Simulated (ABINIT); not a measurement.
# KBr (Pm-3m): one start, several treatments of the self-energy, part 3 of 3

Aim: compare treatments of exchange, screening and correlation for the gap of KBr (Pm-3m).

ABINIT 10.8.3.22 (patched build); LDA and many-body steps on it, plane waves. Known limits of the many-body steps: not at the basis limit; no spin-orbit coupling; coarse k mesh.

So far. Step 10 (One-shot Hartree-Fock): Against G0W0 in ABINIT (2×2×2 mesh, 57 bands, screening to 122.5 eV, Godby-Needs plasmon pole), the gap moves by +6.027 eV. Step 12 (G0W0, contour deformation): Against G0W0 in ABINIT (2×2×2 mesh, 57 bands, screening to 122.5 eV, Godby-Needs plasmon pole), the gap moves by −0.093 eV.

## (13) Screening, 2×2×2 mesh, 57 bands, screening to 122.5 eV

This step: RPA screening on LDA, plane waves, norm-conserving pseudopotentials.

File run.abi:

```
acell 3*1.0 Angstrom
rprim 
  4.043499000000 0.000000000000 0.000000000000
  0.000000000000 4.043499000000 0.000000000000
  0.000000000000 0.000000000000 4.043499000000
ntypat 2
znucl 19 35
natom 2
typat 1 2
xred 
  0.000000000000 0.000000000000 0.000000000000
  0.500000000000 0.500000000000 0.500000000000
pp_dirpath "pseudos"
pseudos "K.upf, Br.upf"
ecut 32
ngkpt 2 2 2
nshiftk 1
shiftk 0 0 0
kptopt 1
chksymbreak 0
istwfk *1
occopt 1
irdwfk 1
optdriver 3
nband 57
ecuteps 4.5
inclvkb 2
awtr 1
symchi 1
gwcalctyp 1
nfreqre 0
nfreqim 16
indata_prefix "in"
outdata_prefix "out"
tmpdata_prefix "tmp"
```

Started as:

```
> abinit run.abi > log
```

Numbers of over 12 decimals in the logs are rounded to 6 here.

Output:

```text
.Version 10.8.3.22 of ABINIT. v10.8.2 released Aug 2026.

 Symmetries : space group Pm -3 m (#221); Bravais cP (primitive cubic)
[... echo of the input left out ...]
== DATASET  1 ==================================================================
-   mpi_nproc: 1, omp_nthreads: -1 (-1 if OMP is not activated)

--- !DatasetInfo
iteration_state: {dtset: 1, }
dimensions: {natom: 2, nkpt: 4, mband: 57, nsppol: 1, nspinor: 1, nspden: 1, mpw: 3900, }
cutoff_energies: {ecut:  32.0, pawecutdg:  -1.0, }
[...]
No. of calculated frequencies >  15, stop printing
 For q-point:  0.000010 0.000020 0.000030
  dielectric constant =   3.6045
  dielectric constant without local fields =   4.2534

  Average fulfillment of the sum rule on Im[epsilon] for q-point    1 :     62.94  [%]
[... wings left out ...]
  q-point number  2        q = ( 0.500000, 0.000000, 0.000000) [r.l.u.]
--------------------------------------------------------------------------------
[... chi0 elements left out ...]
  [... further frequencies ...]

 No. of calculated frequencies >  15, stop printing
  Average fulfillment of the sum rule on Im[epsilon] for q-point    2 :     72.35  [%]

 [... 2 further q-points ...]
```

The job ended after 21 s (1 MPI rank of Arm Neoverse N1, shared host; peak memory 0.16 GiB).

Numbers from this step:

```yaml
eps_infinity_with_local_fields_on_this_mesh_along_the_program_s_q_direction: 3.604
the_same_without_local_fields: 4.253
plasma_frequency: 18.27 eV
plane_waves_in_the_screening_matrix: 203
```

## (14) G0W0, analytic continuation

This step: G0W0 on LDA, plane waves, norm-conserving pseudopotentials.

run.abi, as its differences from that of step 13:

```diff
@@ -23,11 +23,18 @@
 irdwfk 1
-optdriver 3
+optdriver 4
 nband 57
+gwcalctyp 1
+ecutsigx 32
+symsigma 1
+nkptgw 2
+kptgw 
+  0.5000000000 0.5000000000 0.0000000000
+  0.0000000000 0.0000000000 0.0000000000
+bdgw 
+  6 10
+  6 11
 ecuteps 4.5
-inclvkb 2
-awtr 1
-symchi 1
-gwcalctyp 1
-nfreqre 0
-nfreqim 16
+irdscr 1
+nomegasi 12
+omegasimax 25 eV
 indata_prefix "in"
```

Started as:

```
> abinit run.abi > log
```

Output:

```text
.Version 10.8.3.22 of ABINIT. v10.8.2 released Aug 2026.

 Symmetries : space group Pm -3 m (#221); Bravais cP (primitive cubic)
[... echo of the input left out ...]
== DATASET  1 ==================================================================
-   mpi_nproc: 1, omp_nthreads: -1 (-1 if OMP is not activated)

--- !DatasetInfo
iteration_state: {dtset: 1, }
dimensions: {natom: 2, nkpt: 4, mband: 57, nsppol: 1, nspinor: 1, nspden: 1, mpw: 3900, }
cutoff_energies: {ecut:  32.0, pawecutdg:  -1.0, }
[...]
Band     E0 <VxcDFT>   SigX SigC(E0)      Z dSigC/dE  Sig(E)    E-E0       E
[...]
11   3.857  -8.328  -3.363  -3.051   0.837  -0.194  -6.749   1.579   5.436
       11   0.000   0.000   0.000  -0.026  -0.012  -0.017  -0.053  -0.053  -0.053

== END DATASET(S) ==============================================================
================================================================================

 -outvars: echo values of variables after computation  --------
           etotal      0.0000000000E+00
            nband          57
             nkpt           4
          spgroup         221
 [... the other variables as echoed above ...]

 Calculation completed.
```

Run time: 15 s. Hardware: 1 MPI rank; peak memory 0.22 GiB.

Numbers from this step:

| Property | Result |
| --- | --- |
| G0W0 gap on the points computed | 5.73 eV |
| starting gap on the mesh | 3.473 eV |
| k of the valence top | 0.5, 0.5, 0 |
| k of the conduction bottom | 0, 0, 0 |
| least direct G0W0 gap on the computed points | 6.02 eV |

Against G0W0 in ABINIT (2×2×2 mesh, 57 bands, screening to 122.5 eV, Godby-Needs plasmon pole), the gap moves by −0.081 eV.

## (15) Side by side

Times are wall times on 1 MPI rank of Arm Neoverse N1, shared host, good to a factor of about two. A run's time includes the screening step that it read.

```csv
run,mesh,bands,screening cutoff (eV),DFT gap (eV),gap on the mesh (eV),direct (eV),ε∞ used,time
"G0W0, Godby-Needs plasmon pole",2×2×2,57,122.5,3.473,5.811,6.106,3.60,25 s
"G0W0, Hybertsen-Louie plasmon pole",2×2×2,57,122.5,3.473,5.904,6.201,3.60,24 s
"G0W0, von der Linden-Horsch plasmon pole",2×2×2,57,122.5,3.473,5.912,6.223,3.60,18 s
"G0W0, Engel-Farid plasmon pole",2×2×2,57,122.5,3.473,5.821,6.120,3.60,18 s
one-shot SEX,2×2×2,57,122.5,3.473,4.426,4.825,3.60,15 s
one-shot COHSEX,2×2×2,57,122.5,3.473,7.208,7.475,3.60,15 s
one-shot Hartree-Fock,2×2×2,-,-,3.473,11.838,12.114,-,3.7 s
"G0W0, contour deformation",2×2×2,57,122.5,3.473,5.718,6.012,3.61,24 s
"G0W0, analytic continuation",2×2×2,57,122.5,3.473,5.730,6.020,3.60,36 s
```

## (16) Summary of results

| Quantity | Value |
| --- | --- |
| G0W0, Godby-Needs plasmon pole | 5.811 eV |
| G0W0, Hybertsen-Louie plasmon pole | 5.904 eV |
| G0W0, von der Linden-Horsch plasmon pole | 5.912 eV |
| G0W0, Engel-Farid plasmon pole | 5.821 eV |
| one-shot SEX | 4.426 eV |
| one-shot COHSEX | 7.208 eV |
| one-shot Hartree-Fock | 11.838 eV |
| G0W0, contour deformation | 5.718 eV |
| G0W0, analytic continuation | 5.730 eV |
| known limits | not at the basis limit; no spin-orbit coupling; coarse k mesh |

In words: G0W0, Hybertsen-Louie plasmon pole: +0.093 eV against G0W0, Godby-Needs plasmon pole. G0W0, von der Linden-Horsch plasmon pole: +0.101 eV against G0W0, Godby-Needs plasmon pole. G0W0, Engel-Farid plasmon pole: +0.010 eV against G0W0, Godby-Needs plasmon pole. One-shot SEX: −1.385 eV against G0W0, Godby-Needs plasmon pole. One-shot COHSEX: +1.397 eV against G0W0, Godby-Needs plasmon pole. One-shot Hartree-Fock: +6.027 eV against G0W0, Godby-Needs plasmon pole. G0W0, contour deformation: −0.093 eV against G0W0, Godby-Needs plasmon pole. G0W0, analytic continuation: −0.081 eV against G0W0, Godby-Needs plasmon pole. Bare exchange alone opens the gap to 11.84 eV; against G0W0, correlation takes back 6.03 eV. Static COHSEX lies above G0W0: it lacks the factor Z and overstates the Coulomb hole of the filled states. Bands and cutoff are finite, so the gap is not at the basis limit. The miss can reach some tenths of an eV and take either sign; the mesh is an error of its own. In the G0W0 runs levels were corrected at 2 k points alone, so a gap called «on the mesh» is the least over those, and an edge elsewhere would be missed. The 2×2×2 mesh is coarse for this cell, which bears on the long-range parts of exchange and screening. The many-body steps are scalar-relativistic: spin-orbit coupling is not in them.

[Paths, hosts, dates, memory and timing lines, banners, echoed tables and standing remarks are left out of the program output.]

[Logs are printed without paths, hosts, clocks, repeated set-up lines and the standing remarks that a program may print on its own settings, such as how far it seeks lower states.]

[Runs of the session that timed out or met a known fault of the program may be left out.]

[Hosts, paths, dates, database ids (printed as entryN), source tags and the programs' standing remarks are cut or masked in the printed files.]

[G0W0 gaps are taken among the corrected bands and points alone; a level outside them can change the order at an edge.]

[Where the unnamed code stands beside ABINIT at settings called matched, ABINIT's density can come from a denser mesh and the files from another edition; pairs whose starting gaps differed by over 0.03 eV were left out, so agreement reads better than it is.]
